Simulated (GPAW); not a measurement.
# Calculated records

## Dielectric function and optical constants of MgS (Niningerite)

It takes space group Fm-3m (No. 225, cubic). The conventional cell has a = 5.203 Å, b = 5.203 Å, c = 5.203 Å, α = 90.00°, β = 90.00°, γ = 90.00°. Nearest to S lie 6 Mg at 2.60 Å. Nearest to Mg lie 6 S at 2.60 Å. Farther neighbours and most contacts between anions are not listed.

```
method                                                                                           : DFT, PBE, plane-wave PAW (GPAW data sets), scalar-relativistic, RPA, optical limit (and 2 further levels or steps)
program                                                                                          : GPAW 26.7.0
settings of one run                                                                              : response mesh 12×12×12, line width 0.15 eV, local field cutoff 50 eV, cutoff 500 eV, RPA kernel
cost                                                                                             : 3 runs, 74 s in all on 1 thread of Arm Neoverse V1, shared host (the runs of this entry)
notes                                                                                            : Excitons and phonon-assisted transitions are missing; PBE gaps are as a rule too small, which pulls the onset down and ε∞ up. Distinct maxima of Im ε, read by a parabola through the highest points, lie at 6.23 eV (13) and 8.54 eV (6.6).
electronic dielectric constant ε∞, mean over x, y and z (by symmetry where fewer were run) (RPA) : 5.02
main peak of Im epsilon, first axis                                                              : 6.23 eV
```

At this level (PBE, RPA) MgS has ε∞ = 5.02 and n = 2.25 at 1550 nm, and Im ε peaks at 6.2 eV. On the mesh the gap is 2.79 eV and the least direct gap 3.72 eV, so on this mesh the band edges lie at different points.

[Machine, clock and banner lines and Python warnings are left out of the logs.]

[Logs are printed without paths, hosts, clocks, repeated set-up lines and the standing remarks that a program may print on its own settings, such as how far it seeks lower states.]

[Hosts, paths, dates, database ids (printed as entryN), source tags and the programs' standing remarks are cut or masked in the printed files.]
